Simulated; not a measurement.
Entries from a set of simulations; values are calculated unless marked as measured.

```xyz
1
Lattice="-3.022 3.022 3.022 3.022 -3.022 3.022 3.022 3.022 -3.022" Properties=species:S:1:pos:R:3 pbc="T T T" subject="Cs (bcc): relaxation for a chemical potential" method="plane-wave PAW DFT, PBEsol; relaxation of a reference phase for chemical potentials; PAW set soft_1" program="unnamed code" settings="cutoff 420 eV, 9×9×9 k-mesh, smearing width 0.05 eV, PAW set soft 1" cost="1 run, 1.7 s in all on 8 threads of INTEL XEON PLATINUM 8581C at 2.10GHz (Emerald Rapids), shared host (the runs of this entry)" volume_per_atom_start_and_end="110.45 and 110.45 Å³" cell_vectors_at_the_end_lengths="5.235, 5.235, 5.235 Å"
Cs    0.000    0.000    0.000
```

[Logs are printed without paths, hosts, clocks, repeated set-up lines and the standing remarks that a program may print on its own settings, such as how far it seeks lower states.]

[Hosts, paths, dates, database ids (printed as entryN), source tags and the programs' standing remarks are cut or masked in the printed files.]
